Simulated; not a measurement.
# Direct or indirect: BaSO (I4mm)

```
Ba S O
1.0
    -2.20466    2.20466    3.71263
     2.20466   -2.20466    3.71263
     2.20466    2.20466   -3.71263
Ba S O
1 1 1
Direct
  0.03312 0.03312 0.00000
  0.59684 0.59684 0.00000
  0.37004 0.37004 0.00000
```

Method: PBE, independent particles, without spin-orbit coupling, line width 0.1 eV (Gaussian). The band structure gives a fundamental gap of 1.27 eV. The spectrum of vertical transitions near the edge:

| E (eV) | Im ε, E ∥ xy | Im ε, E ∥ z |
| --- | --- | --- |
| 0.78 | 0.00 | 0.00 |
| 0.90 | 0.00 | 0.00 |
| 1.02 | 0.00 | 0.00 |
| 1.14 | 0.01 | 0.00 |
| 1.26 | 0.11 | 0.00 |
| 1.38 | 0.33 | 0.00 |
| 1.50 | 0.43 | 0.01 |
| 1.62 | 0.47 | 0.01 |
| 1.74 | 0.51 | 0.02 |
| 1.86 | 0.61 | 0.03 |
| 1.98 | 0.67 | 0.06 |
| 2.10 | 0.70 | 0.10 |
| 2.22 | 0.74 | 0.16 |
| 2.34 | 0.83 | 0.25 |
| 2.46 | 1.00 | 0.39 |
| 2.58 | 1.36 | 0.62 |

(1) Is the gap direct or indirect, and about where do vertical transitions set in?

## Answers

(1) Direct: the band path has its least direct gap at the fundamental one, 1.27 eV, and the curves rise from there. Lines are broadened by 0.1 eV, which spreads the edge.

Cells made by substitution are models, which may or may not match a known phase.

Run times and hardware (PBE, BaSO, 3 atoms, cutoff 420 eV), all on 2 threads of Arm Neoverse V2, shared host:

| run | k-mesh | dense mesh | wall time |
| --- | --- | --- | --- |
| cell relaxation | 8×8×8 | – | 42 s |
| SCF and bands | 7×7×7 | – | 6.5 s |
| SCF and optical response | 7×7×7 | 10×10×10 | 81 s |

[Logs are printed without paths, hosts, clocks, repeated set-up lines and the standing remarks that a program may print on its own settings, such as how far it seeks lower states.]
